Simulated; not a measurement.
# V_C-V_C in C (Fd-3m): charge-transition levels and formation energies, part 2 of 2

Charge states of V_C-V_C in C (Fd-3m), set against the band edges. Model: a cell of 128 host atoms with 2 C taken out.

Place-levels on PBEsol runs: charge-transition levels and formation energies with image-charge correction and potential alignment at the atomic sites; PAW set soft_1.

So far: Set-up; What was run first; place-levels, PBEsol.

**3. place-levels, PBEsol (continued)**

Levels between the charges placed, in eV above the valence top:

```csv
,gap (eV),(+2/+1),(+1/0),(0/−1),(−1/−2)
PBEsol,4.02,0.00,0.68,1.83,2.98
```

Corrections by state:

```csv
charge,moment (μB),image terms and alignment (eV),band filling (eV),ε used,"over the lowest of its charge, as the program ranks them, band filling apart (eV)"
+2,0.0,0.581,-0.274,5.87,0.000
+1,1.0,-0.035,-,5.87,0.000
0,2.0,0.000,-,-,0.000
−1,1.0,0.711,-,5.87,0.000
−2,0.0,2.122,-,5.87,0.000
+2,2.0,0.459,-,5.87,0.960
0,0.0,0.000,-,-,0.139
−2,2.0,2.113,-,5.87,0.114
```

The charged structures listed were also run neutral, and place-levels reads from each pair, by the potential or the spins, how wide the charge is by which they differ; that can be the carrier of either run.

```csv
charge,rms radius (Å),spread where it is widest against the cell (Å),wide from (Å),reading
+2,2.7,1.64,1.42,wide
+1,2.6,1.56,1.42,wide
−1,2.5,1.55,1.42,wide
−2,2.5,1.47,1.42,wide
```

The neutral runs of these pairs need not share the spin of the lowest neutral state, and very wide values only mean spread over the cell.

From the program's caveats on the states, each cut to its opening words:

- charge +2, +1 (1 μB), −1 (1 μB), −2 (2 μB): it parts from the run at its places by a charge that spreads by about 1.6 Å along one vector (1.4 Å or more is wide), by its potential at epsilon 5.87, taken [...]
- charge +2: a band-filling correction moves a carrier to the host's band edge, which changes its energy by -0.274 eV
- charge −1 (1 μB): its moments are held at its close (magnetization.spin_locking), by a field of 0.043 eV a Bohr magneton, and its energy and levels are of the state that this [...]
- charge −2: it parts from the run at its places by a charge that spreads by about 1.5 Å along one vector (1.4 Å or more is wide), by its potential at epsilon 5.87, taken [...]
- charge +2 (2 μB): it parts from the run at its places by a charge that spreads by about 2 Å along one vector (1.4 Å or more is wide), by its potential at epsilon 5.87, taken for [...]
- charge +2 (2 μB): its moments are held at its close (magnetization.spin_locking), by a field of 0.567 eV a Bohr magneton, and its energy and levels are of the state that this [...]
- charge −2 (2 μB): flagged: stability check not made

Chemical potentials of the elements' reference phases, run alike. Formation energies (elemental references), with the Fermi level at the valence top and at the conduction bottom (gap 4.02 eV):

```csv
charge,at valence top (eV),at conduction bottom (eV),correction included (eV)
+2,8.67,16.71,0.31
+1,8.67,12.69,-0.04
0,9.35,9.35,0.00
−1,11.18,7.16,0.71
−2,14.16,6.12,2.12
```

```csv
Fermi level (eV),lowest formation energy (eV)
0.00,8.67
0.37,9.03
0.73,9.35
1.10,9.35
1.46,9.35
1.83,9.35
2.19,8.98
2.56,8.62
2.92,8.25
3.29,7.58
3.65,6.85
4.02,6.12
```

**4. Effect of the sampling**

The relaxations' own energies give the levels at their sampling, for comparison.

levels.relax_mesh.yaml reads:

```yaml
host:
  run: host.relax.run
states: [qm2.relax.run, qm2_M2.relax.run, qm1_M1.relax.run, q0.relax.run, q0_M2.relax.run, qp1_M1.relax.run, qp2.relax.run, qp2_M2.relax.run]
chemical_potentials:
  C:
    energy: -246.668769
    dataset: "<sha256 of the dataset>"
```

Launch:

```sh
$ dft place-levels levels.relax_mesh.yaml -- --threads 4 --pin off --max-ram 15073MiB
```

The log of the run:

```text
(+2/+1) 0.028 eV beneath the valence edge (-0.254 eV without the band-filling correction), in the valence band
(+1/0) 0.703 eV above the valence edge, 3.307 eV under the conduction edge
(0/-1) 1.840 eV above the valence edge, 2.171 eV under the conduction edge
(-1/-2) 2.928 eV above the valence edge, 1.082 eV under the conduction edge
formation energy of charge +2: +7.859 eV with the Fermi level at the valence edge
formation energy of charge +1: +7.831 eV with the Fermi level at the valence edge
formation energy of charge 0: +8.534 eV with the Fermi level at the valence edge
formation energy of charge -1: +10.374 eV with the Fermi level at the valence edge
formation energy of charge -2: +13.303 eV with the Fermi level at the valence edge
  edges by pbesol, gap 4.011 eV; the host is sampled to repeats of 10.05 Å
[... the lines on each state left out ...]
```

Run time: 0.34 s. Hardware: 4 threads of Arm Neoverse V2, shared host.

Levels between neighbouring charges, in eV above the valence top:

```csv
,gap (eV),(+2/+1),(+1/0),(0/−1),(−1/−2)
"one point at (¼, ¼, ¼)",4.01,-0.03,0.70,1.84,2.93
a 2×2×2 shifted mesh,4.02,0.00,0.68,1.83,2.98
```

Going from one point at (¼, ¼, ¼) to a 2×2×2 shifted mesh moves the levels that carry no band-filling term by up to 0.05 eV and formation energies against the elements by up to 0.86 eV; band-filling terms, which differ between samplings, are in these energies.

**5. What came out**

| Item | Value |
| --- | --- |
| gap of the host | 4.02 eV (PBEsol) |
| level (plus 2/plus 1) | 0.00 eV above the valence top (-0.27 eV above the valence top without the band-filling term) |
| level (plus 1/0) | 0.68 eV above the valence top |
| level (0/minus 1) | 1.83 eV above the valence top |
| level (minus 1/minus 2) | 2.98 eV above the valence top |
| lowest of the charges placed, just above the valence top (0.02 eV) | +1 |
| lowest of the charges placed, just below the conduction bottom (0.02 eV) | −2 |
| lowest formation energy at mid-gap of the charges run, elemental references | 9.17 eV |

In words: Of the charges placed (−2, −1, 0, +1 and +2), the lowest changes at 0.68 eV (+1/0), 1.83 eV (0/−1) and 2.98 eV (−1/−2) above the valence top, in a gap of 4.02 eV. (−1/−2) lies nearer to a band edge than the share of the finite-size correction in it (1.41 eV), and that correction holds for a localised charge alone. Charges below −2 were not placed, so these runs say nothing of levels that involve them. States placed: +2 at 0 μB and 2 μB; +1 at 1 μB; 0 at 2 μB and 0 μB; −1 at 1 μB; −2 at 0 μB and 2 μB. Other spin states or structures, where not listed, weren't placed. The program finds carriers beyond a band edge of the host and adds a band-filling term at charge +2 (-0.27 eV); steps to such a charge show no bound level, and a defect level inside a band would be read the same way. Corrections reach 2.1 eV, so the cell is small for these charges and their levels are rough. Going from one point at (¼, ¼, ¼) to a 2×2×2 shifted mesh moves the levels that carry no band-filling term by up to 0.05 eV and formation energies against the elements by up to 0.86 eV; band-filling terms, which differ between samplings, are in these energies. Keep in mind: PBEsol makes the gap too small and tends to spread out bound carriers; force components of up to 0.60 eV/Å remain in a run at the final settings.

Comparison with the measured values:

```
                             quantity  measured           PBEsol
band gap (least gap of the host) (eV)       5.5  4.02 (-1.48 eV)
```

Measured values from arxiv:1902.02958 (2019).

Verdict: The band gap is off by -1.48 eV: a clear miss. Local and semilocal functionals usually give gaps below the measured ones. Zero-point and thermal motion shift the measured gap.

[Logs are printed without paths, hosts, clocks, repeated set-up lines and the standing remarks that a program may print on its own settings, such as how far it seeks lower states.]

[Hosts, paths, dates, database ids (printed as entryN), source tags and the programs' standing remarks are cut or masked in the printed files.]

[Where a table of states has a column of steps, it counts the stored structures, which are thinned; the runs took as many ionic steps or more.]

[A defect's name tells the site on which it was built; relaxed atoms can leave that site.]

[For some hosts the program warned that the k-mesh of the response run may be too coarse for force constants and the static dielectric constant; such warnings are not shown here.]
